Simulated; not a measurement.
# Optical spectrum of SiSe2 (model structure), level by level

Aim: to see which settings the spectrum of SiSe2 (model structure) depends on, and what each costs. The structure is a model built here, which may or may not match a known phase.

Main program and level: unnamed code; DFT, PBE, plane-wave PAW, default files, scalar-relativistic, independent-particle optical response without local fields.

**1. The starting structure**

The cell holds 3 atoms: 2 Se and 1 Si. Its edges and angles: a = 3.558 Å, b = 3.558 Å, c = 29.505 Å, α = 90.0°, β = 90.0°, γ = 120.0°. All Sn replaced by Si in a single layer of SnSe2. Vacuum lies along c. The height across the vacuum is the one that the program set for its solve, not the one typed.

**2. Relaxation**

Spectra hang on bond lengths, so the cell is first brought to its minimum.

This step: DFT, PBE, plane-wave PAW, default files, scalar-relativistic, relaxation.

The input, input.yaml:

```yaml
crystal:
  lattice:
    - [3.55760369, 0.0, 0.0]
    - [-1.77880185, 3.08097517, 0.0]
    - [0.0, 0.0, 19.055728]
  atoms:
    - { symbol: Se, position: [0.33333333, 0.66666667, 0.42515242] }
    - { symbol: Se, position: [0.66666667, 0.33333333, 0.57484758] }
    - { symbol: Si, position: [0.0, 0.0, 0.5] }
  periodic: [true, true, false]
kpoints:
  mp_grid: { grid: [9, 9, 1] }
scf:
  occupations: { method: fermi_dirac, width: 0.05 }
hamiltonian:
  xc: pbe
  pseudopotentials: { kind: paw }
output:
  forces: true
  stress: true
relax:
  f_tol: 0.02
  max_steps: 50
  cell: {}
```

Command:

```
dft run input.yaml --threads 4 --pin off --max-ram 8192MiB --backend cpu --events-out ev --progress --plain --runs-dir out
```

Numbers of over 12 decimals in the logs are rounded to 6 here.

The log of the run:

```text
[...]
F+E_penalty+E_count = -11574.96273313 eV   max|allowed force component| = 4.139e-4 eV/Å   (the final SCF, on the basis selected at the relaxed cell)
  cell:  # Å, volume = 314.4604 Å³
    - [3.508077, 2.846564065868593e-9, 0]
    - [-1.754039, 3.038084, 0]
    - [0, 0, 29.505101]
  atoms:
    - { symbol: Se, position: [0.333333, 0.666667, 0.274234] }
    - { symbol: Se, position: [0.666667, 0.333333, 0.371611] }
    - { symbol: Si, position: [0, 0, 0.322923] }
[key lines of the parts left out:]
SCF converged after 6 iterations
Free energy (F): -11574.962733 eV
Fermi energy:    -5.377149 eV
P = ½ c Tr σ = -0.0006 N/m
```

Run time: 6.1 s. Hardware: 4 threads of Arm Neoverse V2, shared host; peak memory 0.59 GiB; 22 s of CPU time.

With the open boundary the program solves in a cell lengthened to 29.5 Å along the normal; volumes below are of that cell.

The steps of the relaxation:

```
step  energy less that of the first step (eV)  largest force component (eV/Å)  volume (Å³)
   1                                   0.0000                          0.0013       323.40
   2                                  -0.0080                          0.2915       313.42
   3                                   0.0170                          0.5798       308.12
   4                                  -0.0147                          0.0084       314.79
   5                                  -0.0148                          0.0004       314.46
  6*                                  -0.0146                          0.0004       314.46
```

Relaxation steps marked * repeat the geometry before them on a plane-wave basis chosen anew for their cell, so energy and pressure can jump there. Relaxation step 3 was tried and not accepted.

Forces are held to the 12 operations that the run works with; a distortion that breaks them can't arise in this run.

```
cell as run  before  after  change
      a (Å)   3.558  3.508  -1.4 %
      b (Å)   3.558  3.508  -1.4 %
```

The atoms that moved most (Å, along periodic axes as changes of fractional coordinates times the final cell, across vacuum about the mean position):

```
atom     dx     dy      dz  length
 Se2  0.000  0.000   0.010   0.010
 Se1  0.000  0.000  -0.010   0.010
```

Final coordinates:

```xyz
3
Lattice="3.5081 0.0000 0.0000 -1.7540 3.0381 0.0000 0.0000 0.0000 29.5051" Properties=species:S:1:pos:R:3
Se    0.0000    2.0254    8.0913
Se    1.7540    1.0127   10.9644
Si    0.0000    0.0000    9.5279
```

The relaxation ends with a largest force component of 4.1e-4 eV/Å.

**3. Spectrum**

The spectrum is a sum over vertical transitions between filled and empty bands at the fixed density, so many empty bands are needed.

This step: DFT, PBE, plane-wave PAW, default files, scalar-relativistic, independent-particle optical response without local fields.

The input, input.yaml:

```yaml
crystal:
  lattice:
    - [3.5080771663, 2.8e-09, 0.0]
    - [-1.7540385856, 3.0380839431, 0.0]
    - [0.0, 0.0, 17.87]
  atoms:
    - { symbol: Se, position: [0.3333333333, 0.6666666667, 0.4196111116] }
    - { symbol: Se, position: [0.6666666667, 0.3333333333, 0.5803888884] }
    - { symbol: Si, position: [0.0, 0.0, 0.5] }
kpoints:
  mp_grid: { grid: [9, 9, 1] }
scf:
  occupations: { method: fixed }
hamiltonian:
  xc: pbe
  pseudopotentials: { kind: paw }
output:
  optics:
    e_range: [0, 20]
    de: 0.05
    sigma: 0.05
    nscf_kmesh: { grid: [15, 15, 1] }
    bands: { spectra_wanted_up_to: 20 }
```

The log of the run:

```text
[...]
Crystal: 3 atoms, lattice volume = 190.455 Å³
Basis set: ecut = 420 eV, 3725 PW (Γ)
Bands: 22, of which v1, the nominal top of the filled ones, is band 18 counted from 1 (17 counted from 0)
[...]
k-points: 12 of 81
[...]
SCF 1 converged in 9 iterations: F = -11574.962720 eV  dr2 = 1.00e-12
[...]
SCF converged after 9 iterations
Free energy (F): -11574.962720 eV
[...]
Fermi energy:    -1.043817 eV
[...]
(head of the table of spectra)
# eps_inf(xx yy zz) = 4.640406 4.640406 3.134729
# eps_inf_bands = all
# eps_inf_summed_bands(xx yy zz) = 4.630773 4.630773 3.125000
# eps_inf_completed(xx yy zz) = 4.640406 4.640406 3.134729
# k_sum = mesh_cells
# eps2_relative_error = 0.0010
# eps_inf_relative_error = 0.0038
# f_sum_n_eff(xx yy zz) = 16.225076 16.225076 16.189518 of n_electrons = 36.000000
# f_sum_n_eff_momentum_only(xx yy zz) = 16.737069 16.737069 16.612942
# n_bands = 79
# n_bands_set_by = photon_energy
# valid_up_to_ev = 25.815956
# evaluated_top_ev = 76.450000
# all_electron_strengths = true
# band_completion = completed
# lanczos_steps = 5
# wanted_up_to_ev = 20.000000
# change_inside_cells = 0.0001 (estimated)
```

Wall time 17 s (4 threads); peak memory 1.1 GiB; 64 s of CPU time.

Numbers from this step:

| Property | Result |
| --- | --- |
| static polarisability along x | 5.177 Å |
| onset (0.5 % absorbance, or the direct gap if higher) | 1.357 eV |
| strongest absorbance peak | 4.900 eV |
| peak absorbance | 30.12 % |
| least direct gap on the mesh | 1.108 eV |
| bands summed | 79 |
| spectra valid up to | 25.82 eV |
| program's estimate of the k-sum error in Im epsilon | 0.1 % |
| electrons in the f-sum | 16.23 |

The absorbance of the free sheet, E ∥ x or y has structure finer than the step of the table below, so its rows give means over 1 eV, whole bins alone (the curve runs from 0 to 20 eV). Peaks (eV: height): 3.0: 8.34, 4.1: 24.7, 4.9: 30.1, 6.7: 18.9, 7.8: 13.2.

Absorbance of the free sheet, E ∥ x or y against photon energy; means over each step:

```
photon energy (eV)  absorbance of the free sheet, E ∥ x or y (%)
                 1                                         0.161
                 2                                          1.45
                 3                                          6.30
                 4                                          18.2
                 5                                          20.3
                 6                                          17.8
                 7                                          12.3
                 8                                          10.8
                 9                                          8.52
                10                                          4.84
                11                                          4.35
                12                                          4.71
                13                                          3.83
                14                                          3.74
                15                                          2.41
                16                                          2.22
                17                                          1.96
                18                                          1.80
                19                                          1.63
```

**4. Spin-orbit coupling**

Spin-orbit coupling splits p, d and f bands, most on heavy atoms, and doubles the states to solve for.

This step: DFT, PBE, plane-wave PAW, default files, with spin-orbit coupling, independent-particle optical response without local fields.

input.yaml, as its differences from that of step 3:

```diff
@@ -15,3 +15,6 @@
   xc: pbe
-  pseudopotentials: { kind: paw }
+  pseudopotentials: { kind: paw_fr }
+magnetization:
+  noncollinear: true
+  spin_orbit: true
 output:
```

The log of the run:

```text
[...]
Crystal: 3 atoms, lattice volume = 190.455 Å³
Basis set: ecut = 420 eV, 3725 PW (Γ)
Bands: 44, of which v1, the nominal top of the filled ones, is band 36 counted from 1 (35 counted from 0)
[...]
k-points: 12 of 81
[...]
SCF 1 converged in 10 iterations: F = -11575.296473 eV  dr2 = 2.03e-12
[...]
SCF converged after 10 iterations
Magnetization: |M| = 0.0000 μB,  M = (+0.0000, +0.0000, +0.0000) μB
[...]
Free energy (F): -11575.296473 eV
[...]
Fermi energy:    -1.036028 eV
[...]
(head of the table of spectra)
# eps_inf(xx yy zz) = 4.658500 4.658500 3.134610
# eps_inf_bands = all
# eps_inf_summed_bands(xx yy zz) = 4.648857 4.648857 3.124871
# eps_inf_completed(xx yy zz) = 4.658500 4.658500 3.134610
# k_sum = mesh_cells
# eps2_relative_error = 0.0010
# eps_inf_relative_error = 0.0038
# f_sum_n_eff(xx yy zz) = 16.223434 16.223434 16.188215 of n_electrons = 36.000000
# f_sum_n_eff_momentum_only(xx yy zz) = 16.734266 16.734266 16.610437
# n_bands = 158
# n_bands_set_by = photon_energy
# valid_up_to_ev = 25.675224
# evaluated_top_ev = 76.950000
# all_electron_strengths = true
# band_completion = completed
# lanczos_steps = 5
# wanted_up_to_ev = 20.000000
# change_inside_cells = 0.0001 (estimated)
```

It took 3.1 min on 4 threads; peak memory 2.1 GiB.

Read-outs, printed or worked out from the files:

- static polarisability along x: 5.203 Å
- onset (0.5 % absorbance, or the direct gap if higher): 1.311 eV
- strongest absorbance peak: 4.876 eV
- peak absorbance: 29.47 %
- least direct gap on the mesh: 1.095 eV
- bands summed: 158
- spectra valid up to: 25.68 eV
- electrons in the f-sum: 16.22

The absorbance of the free sheet has structure finer than the step of the table below, so its rows give means over 0.5 eV, whole bins alone (the curve runs from 0 to 20 eV). Peaks (eV: height): base run 3.05: 8.34, 4.10: 24.7, 4.90: 30.1, 6.70: 18.9, 7.75: 13.2; spin-orbit coupling 3.05: 8.39, 4.10: 24.1, 4.90: 29.0, 6.05: 21.0, 7.55: 12.9.

The runs together. Absorbance of the free sheet against photon energy; means over each step:

```
photon energy (eV)  base run (%)  spin-orbit coupling (%)
               0.5             0                        0
               1.0        0.0660                   0.0845
               1.5         0.692                    0.701
               2.0          1.61                     1.66
               2.5          2.47                     2.74
               3.0          5.84                     5.91
               3.5          13.1                     13.2
               4.0          21.2                     20.9
               4.5          15.7                     15.7
               5.0          22.8                     22.7
               5.5          18.4                     18.5
               6.0          19.0                     18.8
               6.5          16.4                     16.2
               7.0          11.7                     11.9
               7.5          10.4                     10.4
               8.0          10.7                     10.8
               8.5          9.68                     9.66
               9.0          8.56                     8.49
               9.5          6.61                     6.64
              10.0          4.64                     4.71
              10.5          3.87                     3.92
              11.0          4.55                     4.51
              11.5          4.73                     4.74
              12.0          4.74                     4.73
              12.5          4.22                     4.22
              13.0          3.75                     3.77
              13.5          3.79                     3.82
              14.0          3.98                     3.96
              14.5          3.13                     3.14
              15.0          2.25                     2.27
              15.5          2.22                     2.23
              16.0          2.33                     2.31
              16.5          2.09                     2.11
              17.0          1.96                     1.96
              17.5          1.82                     1.82
              18.0          1.79                     1.79
              18.5          1.75                     1.76
              19.0          1.65                     1.65
              19.5          1.44                     1.44
```

The static polarisability goes from 5.18 to 5.20 Å, the least direct gap goes from 1.11 to 1.10 eV, the onset goes from 1.36 to 1.31 eV and the strongest peak goes from 4.90 to 4.88 eV, at 11 times the base run's time.

**5. Line width, 0.3 eV**

The broadening is typed; it stands in for lifetimes and for the finite mesh, and it sets peak heights.

This step: DFT, PBE, plane-wave PAW, default files, scalar-relativistic, independent-particle optical response without local fields.

input.yaml, as its differences from that of step 4:

```diff
@@ -15,6 +15,3 @@
   xc: pbe
-  pseudopotentials: { kind: paw_fr }
-magnetization:
-  noncollinear: true
-  spin_orbit: true
+  pseudopotentials: { kind: paw }
 output:
@@ -23,3 +20,3 @@
     de: 0.05
-    sigma: 0.05
+    sigma: 0.3
     nscf_kmesh: { grid: [15, 15, 1] }
```

The log of the run:

```text
[...]
Crystal: 3 atoms, lattice volume = 190.455 Å³
Basis set: ecut = 420 eV, 3725 PW (Γ)
Bands: 22, of which v1, the nominal top of the filled ones, is band 18 counted from 1 (17 counted from 0)
[...]
k-points: 12 of 81
[...]
SCF 1 converged in 9 iterations: F = -11574.962720 eV  dr2 = 1.00e-12
[...]
SCF converged after 9 iterations
Free energy (F): -11574.962720 eV
[...]
Fermi energy:    -1.043817 eV
[...]
(head of the table of spectra)
# eps_inf(xx yy zz) = 4.652918 4.652918 3.137281
# eps_inf_bands = all
# eps_inf_summed_bands(xx yy zz) = 4.643631 4.643631 3.127908
# eps_inf_completed(xx yy zz) = 4.652918 4.652918 3.137281
# k_sum = mesh_cells
# eps2_relative_error = 0.0007
# eps_inf_relative_error = 0.0039
# f_sum_n_eff(xx yy zz) = 16.315226 16.315226 16.279590 of n_electrons = 36.000000
# f_sum_n_eff_momentum_only(xx yy zz) = 16.777455 16.777455 16.655837
# n_bands = 83
# n_bands_set_by = photon_energy
# valid_up_to_ev = 26.334792
# evaluated_top_ev = 79.050000
# all_electron_strengths = true
# band_completion = completed
# lanczos_steps = 4
# wanted_up_to_ev = 20.000000
# change_inside_cells = 0.0001 (estimated)
```

Wall time 16 s (4 threads); peak memory 1.1 GiB.

Read-outs, printed or worked out from the files:

| Item | Value |
| --- | --- |
| static polarisability along x | 5.195 Å |
| onset (0.5 % absorbance, or the direct gap if higher) | 1.387 eV |
| strongest absorbance peak | 4.981 eV |
| peak absorbance | 22.29 % |
| least direct gap on the mesh | 1.108 eV |
| bands summed | 83 |
| spectra valid up to | 26.33 eV |
| program's estimate of the k-sum error in Im epsilon | 0.07 % |
| electrons in the f-sum | 16.32 |

The absorbance of the free sheet has structure finer than the step of the table below, so its rows give means over 0.5 eV, whole bins alone (the curve runs from 0 to 20 eV). Peaks (eV: height): base run 3.05: 8.34, 4.10: 24.7, 4.90: 30.1, 6.70: 18.9, 7.75: 13.2; line width, 0.3 eV 4.00: 20.4, 5.00: 22.3.

The runs together. Table of absorbance of the free sheet by photon energy; means over each step:

```
photon energy (eV)  base run (%)  line width, 0.3 eV (%)
               0.5             0                 0.00107
               1.0        0.0660                   0.105
               1.5         0.692                   0.701
               2.0          1.61                    1.52
               2.5          2.47                    2.76
               3.0          5.84                    6.11
               3.5          13.1                    13.3
               4.0          21.2                    19.7
               4.5          15.7                    18.1
               5.0          22.8                    21.6
               5.5          18.4                    19.1
               6.0          19.0                    18.5
               6.5          16.4                    16.3
               7.0          11.7                    12.3
               7.5          10.4                    10.6
               8.0          10.7                    10.8
               8.5          9.68                    9.58
               9.0          8.56                    8.54
               9.5          6.61                    6.63
              10.0          4.64                    4.79
              10.5          3.87                    4.02
              11.0          4.55                    4.43
              11.5          4.73                    4.72
              12.0          4.74                    4.72
              12.5          4.22                    4.26
              13.0          3.75                    3.80
              13.5          3.79                    3.81
              14.0          3.98                    3.83
              14.5          3.13                    3.17
              15.0          2.25                    2.36
              15.5          2.22                    2.22
              16.0          2.33                    2.28
              16.5          2.09                    2.10
              17.0          1.96                    1.96
              17.5          1.82                    1.82
              18.0          1.79                    1.79
              18.5          1.75                    1.76
              19.0          1.65                    1.64
              19.5          1.44                    1.44
```

The static polarisability goes from 5.18 to 5.19 Å, the least direct gap stays at 1.11 eV, the onset goes from 1.36 to 1.39 eV and the strongest peak goes from 4.90 to 4.98 eV, at about the same cost.

**6. A changed input**

In this try the input is made faulty on purpose, to show what that does.

input.yaml, as its differences from that of step 5:

```diff
@@ -13,2 +13,3 @@
   occupations: { method: fixed }
+  max_iter: 60
 hamiltonian:
@@ -20,3 +21,3 @@
     de: 0.05
-    sigma: 0.3
+    sigma: "100 fs"
     nscf_kmesh: { grid: [15, 15, 1] }
```

The log of the run:

```text
Error: YAML parse error: error: line 22 column 12: expected [energy], got [time] (`fs`)
  --> <input>:22:12
   |
20 |     e_range: [0, 20]
21 |     de: 0.05
22 |     sigma: "100 fs"
   |            ^ expected [energy], got [time] (`fs`)
23 |     nscf_kmesh: { grid: [15, 15, 1] }
24 |     bands: { spectra_wanted_up_to: 20 }
   |
```

The job ended after 0.02 s (4 threads; peak memory 0.023 GiB).

The run ended with an error.

The program's message: “Error: YAML parse error: error: line 22 column 12: expected [energy], got [time] (`fs`)”

The change that led to it: output.optics.sigma = "100 fs".

The base run's input doesn't have this fault.

[end of part 1 of 2]

[Logs are printed without paths, hosts, clocks, repeated set-up lines and the standing remarks that a program may print on its own settings, such as how far it seeks lower states.]

[Hosts, paths, dates, database ids (printed as entryN), source tags and the programs' standing remarks are cut or masked in the printed files.]
